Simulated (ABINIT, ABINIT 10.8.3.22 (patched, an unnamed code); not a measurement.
# Converging GW for KBr (Pm-3m) in ABINIT

Wanted: a converged G0W0 gap of KBr (Pm-3m), or an estimate of the limit.

Main program and level: ABINIT 10.8.3.22 (patched build); LDA and many-body steps on it, plane waves.

### 1. The starting structure

The structure is cubic, space group Pm-3m (No. 221). Conventional cell: a = 4.043 Å, b = 4.043 Å, c = 4.043 Å, α = 90.00°, β = 90.00°, γ = 90.00°. Nearest to K lie 8 Br at 3.50 Å. Nearest to Br lie 8 K at 3.50 Å. Farther neighbours and most contacts between anions are not listed.

The cell and positions are those that the Materials Project relaxed with its own functionals (PBE, PBE+U or r2SCAN), kept fixed. This is not the form that KBr usually takes at ambient conditions.

### 2. Empty states on the mesh, 2×2×2 mesh, 125 bands

This step: ABINIT 10.8.3.22 (patched build); DFT, LDA, plane waves, norm-conserving pseudopotentials.

The sums over transitions need many empty states on a uniform mesh; this step solves for them.

File run.abi:

```
acell 3*1.0 Angstrom
rprim 
  4.043499000000 0.000000000000 0.000000000000
  0.000000000000 4.043499000000 0.000000000000
  0.000000000000 0.000000000000 4.043499000000
ntypat 2
znucl 19 35
natom 2
typat 1 2
xred 
  0.000000000000 0.000000000000 0.000000000000
  0.500000000000 0.500000000000 0.500000000000
pp_dirpath "pseudos"
pseudos "K.upf, Br.upf"
ecut 32
ngkpt 2 2 2
nshiftk 1
shiftk 0 0 0
kptopt 1
chksymbreak 0
iscf -2
irdden 1
istwfk *1
nband 125
nbdbuf 10
tolwfr 1e-09
nstep 60
prtvol 0
indata_prefix "in"
outdata_prefix "out"
tmpdata_prefix "tmp"
```

Run with:

```console
abinit run.abi > log
```

Numbers of over 12 decimals in the logs are rounded to 6 here.

The program printed:

```text
.Version 10.8.3.22 of ABINIT. v10.8.2 released Aug 2026.

 Symmetries : space group Pm -3 m (#221); Bravais cP (primitive cubic)
[... echo of the input left out ...]
== DATASET  1 ==================================================================
-   mpi_nproc: 1, omp_nthreads: -1 (-1 if OMP is not activated)

--- !DatasetInfo
iteration_state: {dtset: 1, }
dimensions: {natom: 2, nkpt: 4, mband: 125, nsppol: 1, nspinor: 1, nspden: 1, mpw: 3900, }
cutoff_energies: {ecut:  32.0, pawecutdg:  -1.0, }
[...]
2.67370    2.75949    2.75949    2.75949    2.76284    2.78041    2.78041    2.85731
   2.85731    2.85731    2.85976    2.85976    2.85976    2.87695    2.87695    2.94106
   2.94145    2.94227    2.94938    2.94950    2.95144
 prteigrs : prtvol=0 or 1, do not print more k-points.

== END DATASET(S) ==============================================================
================================================================================

 -outvars: echo values of variables after computation  --------
            nband         125
             nkpt           4
          spgroup         221
 [... the other variables as echoed above ...]

 Calculation completed.
```

It took 62 s on 1 MPI rank of Arm Neoverse V1, shared host; peak memory 0.1 GiB.

This step gave:

```
gap                                                           : 3.473 eV
k of the valence top                                          : 0.5, 0.5, 0
k of the conduction bottom                                    : 0, 0, 0
least direct gap                                              : 3.741 eV
k points computed                                             : 4
lowest point of the top converged band, above the valence top : 72.6604 eV
```

On this mesh the gap is 3.473 eV.

The density comes from a self-consistent run that is not shown.

### 3. Screening, 2×2×2 mesh, 21 bands, screening to 62.6 eV

The RPA dielectric matrix is built and inverted for each q.

This step: RPA screening on LDA, plane waves, norm-conserving pseudopotentials.

run.abi: that of step 2 with these lines changed.

```diff
@@ -20,10 +20,11 @@
 chksymbreak 0
-iscf -2
-irdden 1
 istwfk *1
-nband 125
-nbdbuf 10
-tolwfr 1e-09
-nstep 60
-prtvol 0
+occopt 1
+irdwfk 1
+optdriver 3
+nband 21
+ecuteps 2.3
+inclvkb 2
+awtr 1
+symchi 1
 indata_prefix "in"
```

Run with:

```console
abinit run.abi > log
```

The program printed:

```text
.Version 10.8.3.22 of ABINIT. v10.8.2 released Aug 2026.

 Symmetries : space group Pm -3 m (#221); Bravais cP (primitive cubic)
[... echo of the input left out ...]
== DATASET  1 ==================================================================
-   mpi_nproc: 1, omp_nthreads: -1 (-1 if OMP is not activated)

--- !DatasetInfo
iteration_state: {dtset: 1, }
dimensions: {natom: 2, nkpt: 4, mband: 21, nsppol: 1, nspinor: 1, nspden: 1, mpw: 3900, }
cutoff_energies: {ecut:  32.0, pawecutdg:  -1.0, }
electrons: {nelect:   1.60000000E+01, charge:   0.00000000E+00, occopt:   1.00000000E+00, tsmear:   1.00000000E-02, }

 SCREENING: Calculation of the susceptibility and dielectric matrices

 Based on a program developped by R.W. Godby, V. Olevano, G. Onida, and L. Reining.
 Incorporated in ABINIT by V. Olevano, G.-M. Rignanese, and M. Torrent.
.Using double precision arithmetic ; gwpc =  8

[... cell and pseudopotentials left out ...]
--------------------------------------------------------------------------------

 ==== K-mesh for the wavefunctions ====
 Number of points in the irreducible wedge :     4
[... list of points left out ...]
 Together with 48 symmetry operations and time-reversal symmetry
 yields     8 points in the full Brillouin Zone.

 ==== Q-mesh for the screening function ====
 Number of points in the irreducible wedge :     4
[... list of points left out ...]
 Together with 48 symmetry operations and time-reversal symmetry
 yields     8 points in the full Brillouin Zone.

 setmesh: FFT mesh size selected  =    25x   25x   25
          total number of points  =        15625

 vcoul_init : cutoff-mode = AUXILIARY_FUNCTION
 q-points for optical limit:   1
     1)      0.000010    0.000020    0.000030

- screening: taking advantage of time-reversal symmetry
- Maximum band index for partially occupied states nbvw = 8
- Remaining bands to be divided among processors   nbcw = 13
- Number of bands treated by each node ~13

 Number of electrons calculated from density =   16.0000; Expected =   16.0000
 average of density, n =  0.035863
 r_s =    1.8811
 omega_plasma =   18.2676 [eV]

 calculating chi0 at frequencies [eV] :
  1    0.000000E+00    0.000000E+00
  2    0.000000E+00    1.826759E+01

--------------------------------------------------------------------------------
  q-point number  1        q = ( 0.000000, 0.000000, 0.000000) [r.l.u.]
--------------------------------------------------------------------------------
[... chi0 elements left out ...]
 For q-point:  0.000010 0.000020 0.000030
  dielectric constant =   3.5983
  dielectric constant without local fields =   4.1811

  Average fulfillment of the sum rule on Im[epsilon] for q-point    1 :     30.40  [%]
[... wings left out ...]
  q-point number  2        q = ( 0.500000, 0.000000, 0.000000) [r.l.u.]
--------------------------------------------------------------------------------
[... chi0 elements left out ...]
  Average fulfillment of the sum rule on Im[epsilon] for q-point    2 :     48.47  [%]

 [... 2 further q-points ...]
```

Run time: 2.9 s. Hardware: 1 MPI rank; peak memory 0.11 GiB.

Numbers from this step:

```
ε∞ with local fields, on this mesh, along the program's q direction : 3.598
the same without local fields                                       : 4.181
plasma frequency                                                    : 18.27 eV
plane waves in the screening matrix                                 : 81
```

Local fields lower ε∞ by 14 %. On a Γ-centred mesh this coarse the value itself is usually too large, while a short band sum pulls it down.

### 4. 21 bands, 62.6 eV

The self-energy is evaluated for the states that the input lists, and the levels follow from it, in one-shot runs by the linearised quasiparticle equation.

This step: G0W0 on LDA, plane waves, norm-conserving pseudopotentials.

run.abi: that of step 3 with these lines changed.

```diff
@@ -23,8 +23,17 @@
 irdwfk 1
-optdriver 3
+optdriver 4
 nband 21
+gwcalctyp 0
+ecutsigx 32
+symsigma 1
+nkptgw 2
+kptgw 
+  0.5000000000 0.5000000000 0.0000000000
+  0.0000000000 0.0000000000 0.0000000000
+bdgw 
+  6 10
+  6 11
 ecuteps 2.3
-inclvkb 2
-awtr 1
-symchi 1
+irdscr 1
+ppmodel 1
 indata_prefix "in"
```

Run with:

```console
abinit run.abi > log
```

The program printed:

```text
.Version 10.8.3.22 of ABINIT. v10.8.2 released Aug 2026.

 Symmetries : space group Pm -3 m (#221); Bravais cP (primitive cubic)
[... echo of the input left out ...]
== DATASET  1 ==================================================================
-   mpi_nproc: 1, omp_nthreads: -1 (-1 if OMP is not activated)

--- !DatasetInfo
iteration_state: {dtset: 1, }
dimensions: {natom: 2, nkpt: 4, mband: 21, nsppol: 1, nspinor: 1, nspden: 1, mpw: 3900, }
cutoff_energies: {ecut:  32.0, pawecutdg:  -1.0, }
electrons: {nelect:   1.60000000E+01, charge:   0.00000000E+00, occopt:   1.00000000E+00, tsmear:   1.00000000E-02, }

 SIGMA: Calculation of the GW corrections

 Based on a program developped by R.W. Godby, V. Olevano, G. Onida, and L. Reining.
 Incorporated in ABINIT by V. Olevano, G.-M. Rignanese, and M. Torrent.
.Using double precision arithmetic ; gwpc =  8

[... cell and pseudopotentials left out ...]
--------------------------------------------------------------------------------

 ==== K-mesh for the wavefunctions ====
 Number of points in the irreducible wedge :     4
[... list of points left out ...]
 Together with 48 symmetry operations and time-reversal symmetry
 yields     8 points in the full Brillouin Zone.

 ==== Q-mesh for screening function ====
 Number of points in the irreducible wedge :     4
[... list of points left out ...]
 Together with 48 symmetry operations and time-reversal symmetry
 yields     8 points in the full Brillouin Zone.

 vcoul_init : cutoff-mode = AUXILIARY_FUNCTION
 q-points for optical limit:   1
     1)      0.000010    0.000020    0.000030
 setmesh: FFT mesh size selected  =    40x   40x   40
          total number of points  =        64000

 Number of electrons calculated from density =   16.0000; Expected =   16.0000
 average of density, n =  0.035863
 r_s =    1.8811
 omega_plasma =   18.2676 [eV]

 === KS Band Gaps ===
  >>>> For spin  1
   Minimum direct gap =   3.7415 [eV], located at k-point      :   0.0000  0.0000  0.0000
   Fundamental gap    =   3.4734 [eV], Top of valence bands at :   0.5000  0.5000  0.0000
                                       Bottom of conduction at :   0.0000  0.0000  0.0000
 SIGMA fundamental parameters:
 PLASMON POLE MODEL  1
 number of plane-waves for SigmaX                 3887
 number of plane-waves for SigmaC and W             81
 number of plane-waves for wavefunctions          3887
 number of bands                                    21
 number of independent spin polarizations            1
 number of spinorial components                      1
 number of k-points in IBZ                           4
 number of q-points in IBZ                           4
 number of symmetry operations                      48
 number of k-points in BZ                            8
 number of q-points in BZ                            8
 number of frequencies for dSigma/dE                 9
 frequency step for dSigma/dE [eV]                0.25
 number of omega for Sigma on real axis              0
 max omega for Sigma on real axis  [eV]           0.00
 zcut for avoiding poles [eV]                     0.10

 EPSILON^-1 parameters (SCR file):
 dimension of the eps^-1 matrix on file             81
 dimension of the eps^-1 matrix used                81
 number of plane-waves for wavefunctions          3887
 number of bands                                    21
 number of q-points in IBZ                           4
 number of frequencies                               2
 number of real frequencies                          1
 number of imag frequencies                          1

 matrix elements of self-energy operator (all in [eV])

 Perturbative Calculation

--- !SelfEnergy_ee
iteration_state: {dtset: 1, }
kpoint     : [   0.500,    0.500,    0.000, ]
spin       : 1
KS_gap     :    4.912
QP_gap     :    7.439
Delta_QP_KS:    2.527
data: !SigmaeeData |
     Band     E0 <VxcDFT>   SigX SigC(E0)      Z dSigC/dE  Sig(E)    E-E0       E
        6  -0.485 -11.786 -15.596   2.800   0.810  -0.234 -12.604  -0.818  -1.303
        7  -0.485 -11.786 -15.596   2.800   0.810  -0.234 -12.604  -0.818  -1.303
        8   0.934 -12.877 -16.623   3.006   0.821  -0.217 -13.485  -0.608   0.326
        9   5.846  -7.855  -3.158  -2.455   0.856  -0.168  -5.936   1.919   7.765
       10   7.173  -9.021  -3.831  -2.442   0.856  -0.168  -6.667   2.354   9.527

--- !SelfEnergy_ee
iteration_state: {dtset: 1, }
kpoint     : [   0.000,    0.000,    0.000, ]
spin       : 1
KS_gap     :    3.741
QP_gap     :    6.108
Delta_QP_KS:    2.366
data: !SigmaeeData |
     Band     E0 <VxcDFT>   SigX SigC(E0)      Z dSigC/dE  Sig(E)    E-E0       E
        6   0.666 -12.659 -16.413   2.955   0.820  -0.220 -13.314  -0.655   0.011
        7   0.666 -12.659 -16.413   2.955   0.820  -0.220 -13.314  -0.655   0.011
        8   0.666 -12.659 -16.413   2.955   0.820  -0.220 -13.314  -0.655   0.011
        9   4.407  -7.880  -3.262  -2.616   0.854  -0.170  -6.169   1.711   6.119
       10   6.528  -8.328  -3.363  -2.459   0.855  -0.169  -6.185   2.143   8.671
       11   6.528  -8.328  -3.363  -2.459   0.855  -0.169  -6.185   2.143   8.671

== END DATASET(S) ==============================================================
================================================================================

 -outvars: echo values of variables after computation  --------
           etotal      0.0000000000E+00
            nband          21
             nkpt           4
          spgroup         221
 [... the other variables as echoed above ...]

 Calculation completed.
```

Elapsed: 3 s, on 1 MPI rank; peak memory 0.13 GiB.

This step gave:

* G0W0 gap on the points computed: 5.793 eV
* starting gap on the mesh: 3.473 eV
* k of the valence top: 0.5, 0.5, 0
* k of the conduction bottom: 0, 0, 0
* Z at the valence top: 0.821
* Z at the conduction bottom: 0.854
* least direct G0W0 gap on the computed points: 6.108 eV

The gap on the mesh goes from 3.47 eV to 5.79 eV, a correction of +2.32 eV.

### 5. Screening, 2×2×2 mesh, 51 bands, screening to 114.3 eV

This step: RPA screening on LDA, plane waves, norm-conserving pseudopotentials.

run.abi: that of step 4 with these lines changed.

```diff
@@ -23,17 +23,8 @@
 irdwfk 1
-optdriver 4
-nband 21
-gwcalctyp 0
-ecutsigx 32
-symsigma 1
-nkptgw 2
-kptgw 
-  0.5000000000 0.5000000000 0.0000000000
-  0.0000000000 0.0000000000 0.0000000000
-bdgw 
-  6 10
-  6 11
-ecuteps 2.3
-irdscr 1
-ppmodel 1
+optdriver 3
+nband 51
+ecuteps 4.2
+inclvkb 2
+awtr 1
+symchi 1
 indata_prefix "in"
```

Run with:

```console
abinit run.abi > log
```

The program printed:

```text
.Version 10.8.3.22 of ABINIT. v10.8.2 released Aug 2026.

 Symmetries : space group Pm -3 m (#221); Bravais cP (primitive cubic)
[... echo of the input left out ...]
== DATASET  1 ==================================================================
-   mpi_nproc: 1, omp_nthreads: -1 (-1 if OMP is not activated)

--- !DatasetInfo
iteration_state: {dtset: 1, }
dimensions: {natom: 2, nkpt: 4, mband: 51, nsppol: 1, nspinor: 1, nspden: 1, mpw: 3900, }
cutoff_energies: {ecut:  32.0, pawecutdg:  -1.0, }
electrons: {nelect:   1.60000000E+01, charge:   0.00000000E+00, occopt:   1.00000000E+00, tsmear:   1.00000000E-02, }

 SCREENING: Calculation of the susceptibility and dielectric matrices

 Based on a program developped by R.W. Godby, V. Olevano, G. Onida, and L. Reining.
 Incorporated in ABINIT by V. Olevano, G.-M. Rignanese, and M. Torrent.
.Using double precision arithmetic ; gwpc =  8

[... cell and pseudopotentials left out ...]
--------------------------------------------------------------------------------

 ==== K-mesh for the wavefunctions ====
 Number of points in the irreducible wedge :     4
[... list of points left out ...]
 Together with 48 symmetry operations and time-reversal symmetry
 yields     8 points in the full Brillouin Zone.

 ==== Q-mesh for the screening function ====
 Number of points in the irreducible wedge :     4
[... list of points left out ...]
 Together with 48 symmetry operations and time-reversal symmetry
 yields     8 points in the full Brillouin Zone.

 setmesh: FFT mesh size selected  =    27x   27x   27
          total number of points  =        19683

 vcoul_init : cutoff-mode = AUXILIARY_FUNCTION
 q-points for optical limit:   1
     1)      0.000010    0.000020    0.000030

- screening: taking advantage of time-reversal symmetry
- Maximum band index for partially occupied states nbvw = 8
- Remaining bands to be divided among processors   nbcw = 43
- Number of bands treated by each node ~43

 Number of electrons calculated from density =   16.0000; Expected =   16.0000
 average of density, n =  0.035863
 r_s =    1.8811
 omega_plasma =   18.2676 [eV]

 calculating chi0 at frequencies [eV] :
  1    0.000000E+00    0.000000E+00
  2    0.000000E+00    1.826759E+01

--------------------------------------------------------------------------------
  q-point number  1        q = ( 0.000000, 0.000000, 0.000000) [r.l.u.]
--------------------------------------------------------------------------------
[... chi0 elements left out ...]
 For q-point:  0.000010 0.000020 0.000030
  dielectric constant =   3.6039
  dielectric constant without local fields =   4.2526

  Average fulfillment of the sum rule on Im[epsilon] for q-point    1 :     59.91  [%]
[... wings left out ...]
  q-point number  2        q = ( 0.500000, 0.000000, 0.000000) [r.l.u.]
--------------------------------------------------------------------------------
[... chi0 elements left out ...]
  Average fulfillment of the sum rule on Im[epsilon] for q-point    2 :     70.42  [%]

 [... 2 further q-points ...]
```

Elapsed: 5.8 s, on 1 MPI rank; peak memory 0.14 GiB.

Numbers from this step:

```
ε∞ with local fields, on this mesh, along the program's q direction : 3.604
the same without local fields                                       : 4.253
plasma frequency                                                    : 18.27 eV
plane waves in the screening matrix                                 : 179
```

(Continued in part 2 of 2.)

[Paths, hosts, dates, memory and timing lines, banners, echoed tables and standing remarks are left out of the program output.]

[Logs are printed without paths, hosts, clocks, repeated set-up lines and the standing remarks that a program may print on its own settings, such as how far it seeks lower states.]

[Runs of the session that timed out or met a known fault of the program may be left out.]

[Hosts, paths, dates, database ids (printed as entryN), source tags and the programs' standing remarks are cut or masked in the printed files.]

[G0W0 gaps are taken among the corrected bands and points alone; a level outside them can change the order at an edge.]

[Where the unnamed code stands beside ABINIT at settings called matched, ABINIT's density can come from a denser mesh and the files from another edition; pairs whose starting gaps differed by over 0.03 eV were left out, so agreement reads better than it is.]
